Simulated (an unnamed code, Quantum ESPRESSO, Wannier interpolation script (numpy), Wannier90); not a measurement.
# Berry curvature and Hall response of FeO, part 3 of 3

Aim: the intrinsic anomalous Hall and Nernst conductivities of FeO, and how far they are converged.

Quantum ESPRESSO and Wannier90; PBEsol, plane waves, spinors with spin–orbit coupling; Wannier interpolation.

So far. Step 8 (Interpolation on dense meshes): On the meshes from coarse to fine the spin Hall component z:xy at 300 K reads -83, -89 and -86 (hbar/e) S/cm. The last step changes it by about 3 %, so at the Fermi energy the sum has settled for this model.

The database entry behind the starting cell differs from later determinations by our own check (inexact against later determinations), so it need not match the best structure at ambient conditions.

### Step 9. Spin Hall conductivity by postw90

Level of this step: PBEsol plane-wave DFT on spinors with spin-orbit coupling, PseudoDojo norm-conserving fully relativistic potentials; Wannier interpolation, rigid bands, intrinsic parts; majority spin along the axis (Wannier90).

postw90 gives one component by its own formula, as a check of size and sign.

File w.win:

```
(the same file with)
berry = true
berry_task = shc
shc_method = qiao
berry_kmesh = 24 24 24
shc_alpha = 1
shc_beta = 2
shc_gamma = 3
kubo_adpt_smr = false
kubo_smr_fixed_en_width = 0.1
fermi_energy_min = 13.5662
fermi_energy_max = 15.5662
fermi_energy_step = 0.1
```

Started as:

```console
$ OMP_NUM_THREADS=1 mpirun -n 2 postw90.x w > shc.out
```

The log of the run:

```text
[excerpt: banners, tables of k-points and intermediate centres left out]
                                    SYSTEM
                                    ------
                              Lattice Vectors (Ang)
                    a_1     0.000000   2.155400   2.155400
                    a_2     2.155400   0.000000   2.155400
                    a_3     2.155400   2.155400   0.000000
                   Unit Cell Volume:      20.02690  (Ang^3)
                        Reciprocal-Space Vectors (Ang^-1)
                    b_1    -1.457545   1.457545   1.457545
                    b_2     1.457545  -1.457545   1.457545
                    b_3     1.457545   1.457545  -1.457545
 *----------------------------------------------------------------------------*
 |   Site       Fractional Coordinate          Cartesian Coordinate (Ang)     |
 +----------------------------------------------------------------------------+
 | fe   1   0.00000   0.00000   0.00000   |    0.00000   0.00000   0.00000    |
 | o    1   0.50000   0.50000   0.50000   |    2.15540   2.15540   2.15540    |
 *----------------------------------------------------------------------------*
 *-------------------------------- POSTW90 -----------------------------------*
 |  Number of Wannier Functions               :                20             |
 |  Number of electrons per state             :                 1             |
 |  Scissor shift applied to conduction bands :             0.000             |
 |  Number of valence bands                   :       not defined             |
 |  Fermi energy     :      21 steps from   13.566 to   15.566 eV             |
 |  Output verbosity (1=low, 5=high)          :                 1             |
 |  Timing Level (1=low, 5=high)              :                 1             |
[... cut ...]
 +----------------------------------------------------------------------------+
 | Completeness relation is fully satisfied [Eq. (B1), PRB 56, 12847 (1997)]  |
 +----------------------------------------------------------------------------+
 |                  b_k Vectors (Ang^-1) and Weights (Ang^2)                  |
 |                  ----------------------------------------                  |
 |            No.         b_k(x)      b_k(y)      b_k(z)        w_b           |
 |            ---        --------------------------------     --------        |
 +----------------------------------------------------------------------------+
 |                           b_k Directions (Ang^-1)                          |
 |                           -----------------------                          |
 |            No.           x           y           z                         |
 |            ---        --------------------------------                     |
 +----------------------------------------------------------------------------+
 Reading restart information from file w.chk :
 written on   at 23:20:52 ... done
 Reading overlaps from w.mmn in get_AA_R
 Reading spin matrices from w.spn in get_SS_R : Created
 Reading spin matrices from w.spn in get_SHC_R : Created
 Reading overlaps from w.mmn in get_SHC_R
 Properties calculated in module  b e r r y
   * Spin Hall Conductivity
     Qiao's SHC (Phys.Rev.B 98.214402)
     Fermi energy scan
 Calculation started
   k-points       wall      diff
 Interpolation grid: 24 24 24
 Using fixed smearing
       fixed smearing width    0.100 eV
 Output data files related to Spin Hall conductivity:
   * w-shc-fermiscan.dat
 All done: postw90 exiting
```

T = 0 K, mesh [24, 24, 24]; the frozen window ends at +0.5 eV, and values beyond are untested. Table of spin Hall conductivity, z:xy by shift of the Fermi energy, zero at the Fermi energy typed for the model:

| shift of the Fermi energy (eV) | spin Hall conductivity, z:xy ((hbar/e) S/cm) |
| --- | --- |
| -1.000 | -23.8 |
| -0.900 | -20.4 |
| -0.800 | 39.7 |
| -0.700 | -20 |
| -0.600 | -19.2 |
| -0.500 | -32 |
| -0.400 | -34.2 |
| -0.300 | -33.3 |
| -0.200 | -87.5 |
| -0.100 | -22.6 |
| 0.000 | -102 |
| 0.100 | -54.9 |
| 0.200 | -134 |
| 0.300 | -111 |
| 0.400 | -209 |
| 0.500 | -175 |
| 0.600 | -145 |
| 0.700 | -98.2 |
| 0.800 | -34.3 |
| 0.900 | -12.2 |
| 1.000 | -4.4 |

The scan is centred on the Fermi energy typed for the model. At zero temperature and on this coarse mesh it is a rough check: at zero shift it gives -102, and the dense sum at 300 K gave -86.1 for this component. The two also damp close pairs of states differently (0.1 and 0.02 eV), which matters where spin–orbit splittings are that small.

### Step 10. Size in conductance quanta

The volume an atom is 10.01 Å³, and its cube root, d = 2.16 Å, serves as a length scale. One conductance quantum over that length gives (e²/h)/d = 3.874×10⁻⁵ S / 2.16×10⁻⁸ cm = 1794 S/cm. The computed -215 S/cm is -0.12 of that. For a sample with a resistivity of 50 μΩ cm (σ = 2×10⁴ S/cm, a value assumed for the example) the Hall angle would be -215/20000 = -1.1 %.

### Step 11. Results

```json
{"state": "ferromagnetic", "anomalous Hall conductivity at 300 K (yz, zx, xy)": "0, 0, -215 S/cm", "anomalous Nernst conductivity at 300 K": "0, 0, -0.22 A/(m K), in doubt", "spin Hall conductivity z:xy (spin:current,field) at 300 K": "-86 (hbar/e) S/cm", "Wannier functions": "20, miss along the path 6.2 meV r.m.s. near the Fermi energy"}
```

In words: At 300 K the intrinsic Hall conductivity along the spin axis is -215 S/cm. The spin Hall conductivity z:xy is -86 (hbar/e) S/cm, a small value. In doubt: the Nernst value (not converged in the mesh). A shift of the Fermi energy by ±0.1 eV moves the largest component between -215 and -139 S/cm. The curvature is concentrated in small spots (up to 996 Å² on the map), which is why the sums need dense meshes. In the results only the spin Hall component with the spin along the moments is given; where spin–orbit splittings are small, it also hangs on the damping of close pairs (0.02 eV here). Only the intrinsic part is computed; wherever there are carriers, scattering adds side-jump and skew parts of either sign. The typed magnetic state was kept; it was not shown to be the lowest, and a real sample may order otherwise. Without a Hubbard U, semilocal functionals describe the d shells of such compounds poorly.

[Logs and program files are shortened in this print: banners, set-up blocks, solver, clock and traceback lines can be left out without a mark of their own.]

[Logs are printed without paths, hosts, clocks, repeated set-up lines and the standing remarks that a program may print on its own settings, such as how far it seeks lower states.]

[Hosts, paths, dates, database ids (printed as entryN), source tags and the programs' standing remarks are cut or masked in the printed files.]

[Where a cell is said to come from a database of computed structures, the database is the Materials Project.]

[Lattice constants of own cells that a recipe calls measured were typed without a cited source.]

[This study's Quantum ESPRESSO runs used version 7.5.]
